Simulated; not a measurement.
# V_Zn in ZnSe (F-43m), charge 0, part 2 of 2

How does the lattice of ZnSe (F-43m) respond to V_Zn at charge 0, and which states lie at the filling edge? The model is a cell of 54 host atoms with 1 Zn taken out.

Plane-wave PAW DFT, r2SCAN; relaxation and single points of a defect supercell.

So far: The structure; Relaxing the atoms, r2SCAN.

## 3. Levels and charges at this geometry

Level of this step: plane-wave PAW DFT, r2SCAN; single point of a neutral defect supercell on the structure relaxed with r2SCAN; PAW set soft_1.

The relaxed structure is kept and the sampling changed to a 2×2×2 shifted mesh. This run also reports how far each state near the gap is spread.

The sampling is now a 2×2×2 shifted mesh.

Contents of q0.point/input.yaml:

```yaml
crystal:
  checkpoint: "../q0.relax_smeared.run"
  host: checkpoint
basis:
  ecutwfc: 500
  xc_grid: 2
hamiltonian:
  xc: r2scan
  pseudopotentials: { kind: paw, paw: { folder: soft_1 } }
kpoints:
  mp_grid: { grid: [2, 2, 2], shift: [0.5, 0.5, 0.5] }
scf:
  occupations: { method: fermi_dirac, width: 0.01 }
  max_iter: 100
output:
  forces: true
  eigenvalues: true
  charged_corrections:
    epsilon: 7.48
    static_epsilon: 10.54
    defect_position: [0.333333, 0.666667, 0.666667]
  eigenstates: { localisation: true }
  populations: true
  band_densities: [{ bands: [v1, v1] }, { bands: [c1, c1] }]
  write_density: true
  write_potential: true
  volumetric_format: npy
checkpoint:
  read: "../q0.relax_smeared.run"
  write: "../q0.point.run"
  compress: false
  write_wavefunctions: false
  write_every: 100000
```

On the command line:

```
dft run input.yaml --threads 6 --pin off --max-ram 37683MiB --backend cuda --events-out ev --progress --plain --runs-dir out
```

Numbers of over 12 decimals in the logs are rounded to 6 here.

The program printed:

```text
[...]
crystal.checkpoint: the structure is that of <dir>, a `relax` run, at its step 7: its result, under r2scan at a charge of 0 e; 53 atoms read, 0 with a starting moment; crystal.structure_sha256 for this input is
[...]
GPU FFT provider: cuFFT
GPU libraries: cuBLAS 13.8.2, cuFFT 12.4.0, cuSOLVER 12.3.4
Crystal: 53 atoms, lattice volume = 1227.092 Å³
Basis set: ecut = 500 eV, 30923 PW (Γ), exchange–correlation on 180×180×180 points (8 copies of the dense FFT grid, shifted against one another)
Bands: 447, of which v1, the nominal top of the filled ones, is band 372 counted from 1 (371 counted from 0)
Symmetry: 1 space group operations
[...]
k-points: 4 of 8 (time reversal used)
[...]
Stability of the state it starts from, as read at its close in the unpolarized treatment: not read negative (Ritz values of 1 − χ₀K, real part plus size of imaginary part, from 0.98 to 1.1, by its mixing steps under no symmetry)
[...]
GPU buffer pool allocated for 729000 grid points (all kernels)
[...]
SCF iter  16: F=-234419.504795 eV  HF=-234419.504795 eV  |F-HF|=3.02e-8  |Δ(HF+E_count)|=   1.58e-8  Δρ=1.02e-6  dr2=3.52e-8  dr2_τ=1.27e-10  ethr=1.34e-11  ⟨swp⟩=10.8  Hψ=12245  notcnv=0
SCF 1 converged in 16 iterations: F = -234419.504795 eV  dr2 = 3.52e-8
[...]
SCF converged after 16 iterations
Free energy (F): -234419.504795 eV
[...]
Internal energy: -234419.494697 eV  (E = F + TS)
E sigma→0 (E₀):  -234419.499746 eV
Entropy (-TS):   -0.010098 eV (-0.191 meV/atom)
Fermi energy:    5.927589 eV
[...]
--- Forces (eV/Å), atoms counted from 1 ---
  atom   1  Zn    -0.01649055    -0.02602013    -0.02538577
  atom   2  Se     0.01821345     0.02372467     0.02281255
  [... 2 atoms left out ...]
  atom   5  Zn    -0.02345019    -0.03736518     0.02361408
  [... 12 atoms left out ...]
  atom  18  Se    -0.06915978     0.03409627     0.03320794
  [... 4 atoms left out ...]
  atom  23  Zn    -0.01880302    -0.04324870    -0.01890703
  [... 1 atom left out ...]
  atom  25  Zn     0.02124072    -0.02298344    -0.03797521
  [... 4 atoms left out ...]
  atom  30  Se     0.03594743    -0.06776892     0.03378776
  atom  31  Zn    -0.01910975    -0.01876661    -0.04814187
  [... 2 atoms left out ...]
  atom  34  Se     0.03596265     0.03578683    -0.06524102
  atom  35  Se     0.03199719     0.03049885     0.03533251
  [... 14 atoms left out ...]
  atom  50  Zn    -0.03793052     0.02093278    -0.02403745
  [... 1 atom left out ...]
  atom  52  Zn    -0.04344345    -0.02009195    -0.02038873
  [... 1 atom left out ...]
  max |Σ_I F_I| component: 1.29e-4 eV/Å
--- Band table (eV) ---
[...]
[... further k-points left out ...]
--- Löwdin populations: 53 sites ---
  site symbol       q [e]
     0     Zn     10.7089
     1     Se     17.0956
  [... 2 atoms left out ...]
     4     Zn     10.7085
  [... 12 atoms left out ...]
    17     Se     16.9364
  [... 4 atoms left out ...]
    22     Zn     10.7184
  [... 1 atom left out ...]
    24     Zn     10.7085
  [... 4 atoms left out ...]
    29     Se     16.9364
    30     Zn     10.7184
  [... 2 atoms left out ...]
    33     Se     16.9365
    34     Se     16.9798
  [... 14 atoms left out ...]
    49     Zn     10.7085
  [... 1 atom left out ...]
    51     Zn     10.7183
  [... 1 atom left out ...]
  spilling = 0.006515 (of n_electrons = 744.000000)
--- Band densities, each state counted as filled ---
  window                                       electrons  max residual (eV)  cut levels
  bands: [v1, v1]                               2.000000             9.7e-5           1
  bands: [c1, c1]                               2.000000             9.7e-5           1
```

The job ended after 13 s (1 × NVIDIA H100 80GB HBM3 with 6 threads of AMD EPYC 7R13 (Zen 3), shared host; peak memory 2.9 GiB; 52 s of CPU time).

Under r2SCAN at a 2×2×2 shifted mesh the largest force component on this structure is 0.07 eV/Å.

States next to the filling edge at the first k-point, on the run's own zero (eigenstates.tsv). The participation number counts the atoms that a state is spread over, of 53; bands count from 0.

| spin | band | energy (eV) | occupation | participation | largest share on | share |
| --- | --- | --- | --- | --- | --- | --- |
| both | 365 | 5.353 | 2.00 | 34.9 | Se18 | 0.05 |
| both | 366 | 5.488 | 2.00 | 30.9 | Se35 | 0.07 |
| both | 367 | 5.488 | 2.00 | 30.8 | Se35 | 0.07 |
| both | 368 | 5.674 | 2.00 | 5.9 | Se35 | 0.38 |
| both | 369 | 5.688 | 2.00 | 21.1 | Se34 | 0.16 |
| both | 370 | 5.688 | 2.00 | 21.1 | Se30 | 0.14 |
| both | 371 | 6.049 | 0.00 | 21.5 | Se34 | 0.15 |
| both | 372 | 6.050 | 0.00 | 21.5 | Se30 | 0.12 |
| both | 373 | 8.507 | 0.00 | 51.0 | Zn3 | 0.03 |
| both | 374 | 9.193 | 0.00 | 48.4 | Zn19 | 0.03 |
| both | 375 | 9.384 | 0.00 | 43.9 | Zn36 | 0.05 |

Valence electrons by atom (Löwdin), nearest atoms first, with the excess over far atoms of the same element, which can also hold differences between inequivalent host sites (the log counts sites from 0):

| atom | distance from the centre (Å) | electrons | excess |
| --- | --- | --- | --- |
| Se35 | 2.22 | 16.980 | -0.097 |
| Se18 | 2.41 | 16.936 | -0.141 |
| Se34 | 2.41 | 16.936 | -0.140 |
| Se30 | 2.42 | 16.936 | -0.141 |
| Zn23 | 3.90 | 10.718 | 0.010 |
| Zn31 | 3.90 | 10.718 | 0.010 |
| Zn52 | 3.90 | 10.718 | 0.010 |
| Zn5 | 3.96 | 10.708 | 0.001 |

Valence density in the ac plane at fractional y = 0.667, through the centre, with atoms of Zn within 0.45 Å of it. It is the smooth field of the valence electrons, not physical close to the nuclei.

Values in e/Å³, 13 rows by 16 columns, each cell a mean:
```
 8  1  0  0  0 11  3  0  0  0  5  4  0  0  0  2
 0  0  0  0  0  0  0  0  0  0  0  0  0  0  0  0
 0  1  0  0  0  0  1  1  0  0  0  0  1  0  0  0
 3  0  1  0  0  0  0  1  0  1  6  1  0  0  0  4
12  1  0  0  0  0  0  0  0  1 13  3  0  0  0  4
 0  0  0  0  0  0  0  0  0  0  0  0  0  0  0  0
 0  1  0  0  0  0  1  0  0  0  0  0  1  0  0  0
 1  1  1  0  1  1  1  1  0  0  1  0  1  0  0  1
13  0  0  0  2 17  2  0  0  1 16  4  0  0  0  7
 2  0  0  0  0  1  1  0  0  0  1  1  0  0  0  0
 0  0  0  0  0  0  0  0  0  0  0  0  0  0  0  0
 0  1  1  0  0  0  1  1  0  0  0  0  1  0  0  0
 7  0  0  0  1  8  1  0  0  1 12  3  0  0  0  6
```
Columns run along a (12.0 Å), rows up along c (12.0 Å). Atoms in or near the plane, at fractional coordinates: Zn at (0.00, 0.99), Zn at (0.00, 0.33), Zn at (0.00, 0.67), Zn at (0.34, 0.99), Zn at (0.34, 0.33), Zn at (0.67, 0.00), Zn at (0.66, 0.34), Zn at (0.65, 0.67).

Electrostatic potential energy in the ac plane at fractional y = 0.667, through the centre, with atoms of Zn within 0.45 Å of it. With pseudopotentials it is smooth inside the atoms' cores, unlike the true potential.

Ten even steps from '0' (-56 eV) to '9' (12 eV), each cell a mean:
```
0048999997300269999985101689999962
5458999999853469999998755789999997
9889999999998889999999998999999999
9988999999999889999999998889999999
9877789999998767899999998777899999
8987678999999766789877898766899877
3688888999999987789742258888898632
0168999999999999999840005899999730
0148999999999999999974103799999973
6568999999999999999998766899999998
9999999999999999999999999999999999
9988999999999888999999998889999999
9877789999999777899999998777899999
8987678998789876789987898766799888
4788888985235888889852258888898732
0269999985000489999851004899999730
0048999998410269999984102699999962
6568999999875579999998755799999998
9889999999999899999999998999999999
9988999999999888999999998889999999
9877789999999877899999998777899999
9987678999899876789988898766799888
4788888986457888889853358888899743
0269999985101589999851003799999730
```
Columns run along a (12.0 Å; values clipped at the 3rd and 97th percentile), rows up along c (12.0 Å). Atoms in or near the plane, at fractional coordinates: Zn at (0.00, 0.99), Zn at (0.00, 0.33), Zn at (0.00, 0.67), Zn at (0.34, 0.99), Zn at (0.34, 0.33), Zn at (0.67, 0.00), Zn at (0.66, 0.34), Zn at (0.65, 0.67).

From the caveats of place-levels on the r2SCAN run of this state at a 2×2×2 shifted mesh, each cut to its opening words:

- charge 0: its alignment with the host at atomic sites is doubtful: the mean over the far sites moves by -0.0768 eV from their farther parts to their nearer, more than [...]

## 4. Summary of results

```json
{
 "charge": "0",
 "total moment": "none, the run has no spin polarisation",
 "energy gained in the first finished relaxation of this state as set up": "0.73 eV, from the randomly displaced start",
 "largest displacement from the ideal sites": "0.23 Å",
 "atoms nearest to the centre": "Se 2.22, Se 2.41, Se 2.41, Se 2.42, Zn 3.90, Zn 3.90, Zn 3.90, Zn 3.96, Zn 3.96, Zn 3.96, Zn 3.96, Zn 3.96, Zn 3.96 Å",
 "states at the filling edge": "filled in part"
}
```

What this shows: At charge 0 the cell relaxes by 0.73 eV from its start (a figure that depends in part on that start) in its first finished relaxation; after the last one (r2SCAN) atoms stand up to 0.23 Å from the ideal sites. place-levels (r2SCAN) holds charge 0 at 0 μB (lowest) and 2 μB (0.04 eV over the lowest), and puts (+1/0) at -0.04 eV (with band filling) and (0/−1) at 0.15 eV above the valence top, with a gap of 1.86 eV. The energy fell by 0.731 eV from the randomly displaced start; against the sites as typed, Se35 ends farthest off, by 0.23 Å, once the mean shift is taken out. Under r2SCAN at a 2×2×2 shifted mesh, some levels at the filling edge are filled in part, under a smearing of 0.01 eV. Fixed occupations did not converge here, and a width of 0.01 eV did. What this leaves open: r2SCAN makes the gap too small and tends to spread out bound carriers.

[Logs are printed without paths, hosts, clocks, repeated set-up lines and the standing remarks that a program may print on its own settings, such as how far it seeks lower states.]

[Hosts, paths, dates, database ids (printed as entryN), source tags and the programs' standing remarks are cut or masked in the printed files.]

[A defect's name tells the site on which it was built; relaxed atoms can leave that site.]

[For some hosts the program warned that the k-mesh of the response run may be too coarse for force constants and the static dielectric constant; such warnings are not shown here.]
